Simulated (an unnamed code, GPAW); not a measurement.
# HfS2 (model structure) sheet: optical absorption

Wanted: the polarisability per area and the absorbance of a HfS2 (model structure) sheet. The cell was made here by substitution or stacking, whether or not such a phase is known. The cell is first relaxed with the unnamed code.

Calculated with GPAW 26.7.0; DFT, revPBE, plane-wave PAW (GPAW data sets), scalar-relativistic, RPA, optical limit.

Most raw output is cut from this account.

## (1) Set-up

The cell holds 3 atoms: 1 Hf and 2 S. Cell: a = 3.536 Å, b = 3.536 Å, c = 29.703 Å, α = 90.0°, β = 90.0°, γ = 120.0°. All Ti replaced by Hf in a single layer of TiS2. Vacuum lies along c. The height across the vacuum is the one that the program set for its solve, not the one typed.

Coordinates:

```cif
data_structure
_symmetry_space_group_name_H-M 'P 1'
_symmetry_Int_Tables_number 1
_cell_length_a 3.5365
_cell_length_b 3.5365
_cell_length_c 29.7028
_cell_angle_alpha 90.000
_cell_angle_beta 90.000
_cell_angle_gamma 120.000
_cell_volume 321.72
loop_
_atom_site_label
_atom_site_type_symbol
_atom_site_fract_x
_atom_site_fract_y
_atom_site_fract_z
_atom_site_occupancy
Hf1 Hf 0.00000 0.00000 0.31727 1
S2 S 0.33333 0.66667 0.26759 1
S3 S 0.66667 0.33333 0.36695 1
```

## (2) Relaxation

Spectra hang on bond lengths, so the cell is first brought to its minimum.

This step: DFT, revPBE, plane-wave PAW, default files, scalar-relativistic, relaxation (unnamed code).

The input, input.yaml:

```yaml
crystal:
  lattice:
    - [3.53649189, 0.0, 0.0]
    - [-1.76824595, 3.06269182, 0.0]
    - [0.0, 0.0, 18.8475]
  atoms:
    - { symbol: Hf, position: [0.0, 0.0, 0.5] }
    - { symbol: S, position: [0.33333333, 0.66666667, 0.42170327] }
    - { symbol: S, position: [0.66666667, 0.33333333, 0.57829673] }
  periodic: [true, true, false]
kpoints:
  mp_grid: { grid: [7, 7, 1] }
scf:
  occupations: { method: fermi_dirac, width: 0.05 }
hamiltonian:
  xc: revpbe
output:
  forces: true
  stress: true
relax:
  f_tol: 0.02
  max_steps: 50
  cell: {}
```

On the command line:

```console
$ dft run input.yaml --threads 1 --pin off --max-ram 4096MiB --backend cpu --events-out ev --progress --plain --runs-dir out
```

Elapsed: 15 s, on 1 thread of Arm Neoverse V2, shared host; peak memory 0.48 GiB.

With the open boundary the program solves in a cell lengthened to 29.7 Å along the normal; volumes below are of that cell.

Step by step:

| step | energy less that of the first step (eV) | largest force component (eV/Å) | volume (Å³) |
| --- | --- | --- | --- |
| 1 | 0.0000 | 0.4326 | 321.72 |
| 2 | -0.1247 | 0.0840 | 348.92 |
| 3 | -0.1249 | 0.0655 | 349.21 |
| 4 | -0.1254 | 0.0003 | 348.45 |
| 5* | -0.1263 | 0.0009 | 348.45 |

Relaxation steps marked * repeat the geometry before them on a plane-wave basis chosen anew for their cell, so energy and pressure can jump there.

The run keeps the 12 symmetry operations that it works with, so distortions that break them were not tested.

| cell as run | before | after | change |
| --- | --- | --- | --- |
| a (Å) | 3.536 | 3.680 | +4.1 % |
| b (Å) | 3.536 | 3.680 | +4.1 % |

The atoms that moved most (Å, along periodic axes as changes of fractional coordinates times the final cell, across vacuum about the mean position):

| atom | dx | dy | dz | length |
| --- | --- | --- | --- | --- |
| S3 | 0.000 | 0.000 | -0.029 | 0.029 |
| S2 | 0.000 | 0.000 | 0.029 | 0.029 |

The relaxed structure:

```xyz
3
Lattice="3.6805 0.0000 0.0000 -1.8402 3.1874 0.0000 0.0000 0.0000 29.7028" Properties=species:S:1:pos:R:3
Hf    0.0000    0.0000    9.4238
S     0.0000    2.1249    7.9775
S     1.8402    1.0625   10.8700
```

The relaxation ends with a largest force component of 8.5e-4 eV/Å.

## (3) Ground state

The self-consistent density comes first; it also tells whether there is a gap, which decides the occupations and the need for a Drude term.

This step: DFT, revPBE, plane-wave PAW (GPAW data sets), scalar-relativistic, ground state (GPAW 26.7.0).

The cell differs from the one that the last finished run ended in (c 29.703 → 18.848 Å).

The input, gs.py:

```python
from ase import Atoms
from ase.dft.bandgap import bandgap
from gpaw import GPAW, PW, FermiDirac

atoms = Atoms(['Hf', 'S', 'S'],
              cell=[[3.68047985, 0.00000000, 0.00000000],
                    [-1.84023993, 3.18738904, 0.00000000],
                    [0.00000000, 0.00000000, 18.84750000]],
              scaled_positions=[[1.00000000, 1.00000000, 0.50000000],
                                [0.33333333, 0.66666667, 0.42326695],
                                [0.66666667, 0.33333333, 0.57673305]],
              pbc=[True, True, False])
atoms.calc = GPAW(mode=PW(450), xc='revPBE', kpts={'size': (7, 7, 1), 'gamma': True},
                  occupations=FermiDirac(0.05), maxiter=150, txt='gs.txt')
print('energy (eV)', atoms.get_potential_energy())
print('Fermi level (eV)', atoms.calc.get_fermi_level())
print('valence electrons', atoms.calc.get_number_of_electrons())
print('gap (eV)', bandgap(atoms.calc, output=None)[0])
print('direct gap (eV)', bandgap(atoms.calc, direct=True, output=None)[0])
atoms.calc.write('gs.gpw')
```

On the command line:

```console
$ OMP_NUM_THREADS=1 python gs.py
```

This step gave:

| Quantity | Value |
| --- | --- |
| energy | -19.62 eV |
| Fermi energy | -2.181 eV |
| gap on the k-mesh | 1.453 eV |
| direct gap on the mesh | 2.130 eV |
| electrons | 24 |

There is a gap, 1.45 eV on this mesh (points off the mesh can give less), so no carriers' term is needed.

## (4) Bands for the response

The response needs many more empty bands than the density does.

This step: DFT, revPBE, plane-wave PAW (GPAW data sets), scalar-relativistic, bands at fixed density (GPAW 26.7.0).

The input, nscf.py:

```python
from ase.dft.bandgap import bandgap
from gpaw import GPAW, FermiDirac

calc = GPAW('gs.gpw').fixed_density(kpts={'size': (18, 18, 1), 'gamma': True}, nbands=34, convergence={'bands': 28},
                                    occupations=FermiDirac(0.001), txt='nscf.txt')
print('gap (eV)', bandgap(calc, output=None)[0])
print('direct gap (eV)', bandgap(calc, direct=True, output=None)[0])
calc.write('full.gpw', mode='all')
```

On the command line:

```console
$ OMP_NUM_THREADS=1 python nscf.py
```

Numbers from this step:

* gap on the k-mesh: 1.422 eV

## (5) Dielectric function, RPA

Local fields let the induced charge screen the field inside the cell, which as a rule lowers ε, most along directions where the density is uneven.

This step: DFT, revPBE, plane-wave PAW (GPAW data sets), scalar-relativistic, RPA, optical limit (GPAW 26.7.0).

The input, df.py:

```python
from gpaw.response.df import DielectricFunction

df = DielectricFunction('full.gpw', frequencies={'type': 'nonlinear', 'domega0': 0.03, 'omega2': 8},
                        ecut=50,
                        eta=0.1,
                        nbands=28,
                        truncation='2D',
                        txt='df.txt')
for direction in ['x', 'z']:
    df.get_polarizability(xc='RPA', direction=direction, filename=f'df_{direction}.csv')
```

On the command line:

```console
$ OMP_NUM_THREADS=1 python df.py
```

This step gave:

| Quantity | Value |
| --- | --- |
| static polarisability along x | 3.367 Å |
| strongest absorbance peak | 6.203 eV |
| peak absorbance | 14.27 % |

Some rows of df_x.csv (energy; Re and Im without local fields; Re and Im with them):

```text
0.000000, 3.793556, -0.000000, 3.366630, -0.000000
0.273828, 3.817594, 0.017824, 3.386457, 0.014691
0.555532, 3.895608, 0.038507, 3.450680, 0.031644
0.845458, 4.043779, 0.065841, 3.572145, 0.053802
1.143969, 4.295620, 0.107712, 3.777065, 0.087180
1.451455, 4.726299, 0.185279, 4.123179, 0.147567
1.768324, 5.544005, 0.382734, 4.766365, 0.295987
2.095014, 7.386267, 1.592632, 6.173625, 1.159997
2.431988, 8.114276, 6.669289, 7.153278, 4.628714
2.779740, 1.312468, 8.902838, 2.928247, 7.512589
3.138794, -0.646803, 2.601390, -0.551996, 2.615406
3.509712, -0.408283, 2.326759, -0.274334, 2.662377
3.893091, 1.281046, 1.238895, 1.130250, 1.178262
4.289570, 1.874150, 1.477179, 1.626607, 1.373740
4.699832, 2.002665, 1.739145, 1.736098, 1.567447
5.124608, 3.470019, 3.314962, 3.117833, 2.665897
5.564682, 1.400864, 4.152583, 1.441730, 3.507436
6.020896, 1.023823, 4.712602, 1.528997, 3.983183
6.494155, -0.477389, 3.707178, -0.142048, 3.567562
6.985432, -0.933957, 3.388567, -0.506098, 3.404592
7.495775, -1.081281, 2.085294, -1.044166, 2.109924
```

Values under the direct gap are tails of Lorentzian lines. Table of absorbance of the free sheet, E ∥ x by photon energy; read off at these points:

| photon energy (eV) | absorbance of the free sheet, E ∥ x (%) |
| --- | --- |
| 0.000 | 0 |
| 0.250 | 0.00213 |
| 0.500 | 0.00894 |
| 0.750 | 0.0218 |
| 1.000 | 0.0441 |
| 1.250 | 0.0825 |
| 1.500 | 0.154 |
| 1.750 | 0.314 |
| 2.000 | 0.867 |
| 2.250 | 3.18 |
| 2.500 | 8.39 |
| 2.750 | 11.1 |
| 2.859 | 13.0 |
| 3.000 | 7.86 |
| 3.250 | 4.49 |
| 3.468 | 6.34 |
| 3.500 | 5.78 |
| 3.750 | 2.91 |
| 4.000 | 3.22 |
| 4.250 | 3.66 |
| 4.500 | 4.90 |
| 4.750 | 4.20 |
| 5.000 | 5.80 |
| 5.250 | 10.4 |
| 5.500 | 11.3 |
| 5.715 | 11.5 |
| 5.750 | 11.3 |
| 6.000 | 12.7 |
| 6.250 | 14.0 |
| 6.500 | 12.8 |
| 6.750 | 12.4 |
| 7.000 | 13.1 |
| 7.041 | 13.2 |
| 7.250 | 11.7 |
| 7.500 | 9.10 |
| 7.750 | 9.47 |

Values under the direct gap are tails of Lorentzian lines. The Im polarisability per area by photon energy; read off at these points:

| photon energy (eV) | E ∥ x (Å) | E ∥ z (Å) |
| --- | --- | --- |
| 0.000 | 0 | 0 |
| 0.250 | 0.0134 | 7.3e-5 |
| 0.500 | 0.0281 | 1.5e-4 |
| 0.750 | 0.0457 | 2.2e-4 |
| 1.000 | 0.0692 | 3.0e-4 |
| 1.250 | 0.104 | 3.9e-4 |
| 1.500 | 0.162 | 4.8e-4 |
| 1.750 | 0.282 | 6.0e-4 |
| 2.000 | 0.687 | 7.4e-4 |
| 2.250 | 2.30 | 0.00103 |
| 2.500 | 5.78 | 0.00186 |
| 2.750 | 7.20 | 0.00354 |
| 2.859 | 8.26 | 0.00349 |
| 3.000 | 4.48 | 0.00407 |
| 3.250 | 2.27 | 0.00392 |
| 3.426 | 3.08 | 0.00484 |
| 3.500 | 2.76 | 0.00531 |
| 3.750 | 1.26 | 0.0111 |
| 4.000 | 1.31 | 0.0151 |
| 4.250 | 1.41 | 0.0152 |
| 4.500 | 1.80 | 0.0113 |
| 4.750 | 1.45 | 0.0108 |
| 5.000 | 1.94 | 0.00814 |
| 5.250 | 3.48 | 0.0117 |
| 5.500 | 3.64 | 0.0162 |
| 5.750 | 3.50 | 0.0176 |
| 6.000 | 3.82 | 0.0282 |
| 6.177 | 4.24 | 0.0516 |
| 6.250 | 4.12 | 0.0573 |
| 6.441 | 3.60 | 0.0686 |
| 6.500 | 3.55 | 0.0666 |
| 6.750 | 3.32 | 0.0611 |
| 7.000 | 3.41 | 0.0417 |
| 7.250 | 2.89 | 0.0390 |
| 7.500 | 2.10 | 0.0368 |
| 7.750 | 2.13 | 0.0415 |

Table of Re polarisability per area by photon energy:

| photon energy (eV) | E ∥ x (Å) | E ∥ z (Å) |
| --- | --- | --- |
| 0.0 | 3.37 | 0.320 |
| 0.5 | 3.43 | 0.321 |
| 1.0 | 3.67 | 0.322 |
| 1.5 | 4.20 | 0.324 |
| 2.0 | 5.68 | 0.327 |
| 2.5 | 6.51 | 0.332 |
| 3.0 | -1.78 | 0.335 |
| 3.5 | -0.185 | 0.342 |
| 4.0 | 1.40 | 0.344 |
| 4.5 | 2.05 | 0.345 |
| 5.0 | 2.92 | 0.356 |
| 5.5 | 1.62 | 0.370 |
| 6.0 | 1.60 | 0.396 |
| 6.5 | -0.153 | 0.366 |
| 7.0 | -0.559 | 0.364 |
| 7.5 | -1.04 | 0.384 |

The most distinct maxima of the absorbance of the free sheet, E ∥ x lie at 2.86, 3.47 and 6.23 eV, the highest at 6.23 eV. 

## (6) Outcome

```json
{"static polarisability along x": "3.37 Å", "strongest absorbance peak": "6.20 eV", "peak absorbance": "14.3 %"}
```

What this shows: At this level (revPBE, RPA) the HfS2 sheet has a static in-plane polarisability of 3.37 Å and absorbs 3.2 % of green light at normal incidence. In the base run the highest peak of the absorbance is 14.3 % of normally incident light, at 6.20 eV (E ∥ x, up to 8 eV). On the mesh the gap is 1.42 eV and the least direct gap 2.13 eV, so on this mesh the band edges lie at different points. Excitons and phonon-assisted transitions are missing; revPBE gaps are as a rule too small, which pulls the onset down and the polarisability up. Spin-orbit coupling is left out although heavy atoms are present. The sum runs over mesh points, so small or evenly spaced maxima can still be ripples of the mesh. The curves end at 8 eV, about where the summed bands run out. GPAW gives the polarisability directly, with the Coulomb interaction cut off across the sheet. In this version of GPAW the matrix elements of the optical limit are incomplete, which can lower ε − 1 by up to a tenth where first-row anions or d states rule, and shift it by more in d metals.

[Machine, clock and banner lines and Python warnings are left out of the logs.]

[Logs are printed without paths, hosts, clocks, repeated set-up lines and the standing remarks that a program may print on its own settings, such as how far it seeks lower states.]

[Hosts, paths, dates, database ids (printed as entryN), source tags and the programs' standing remarks are cut or masked in the printed files.]
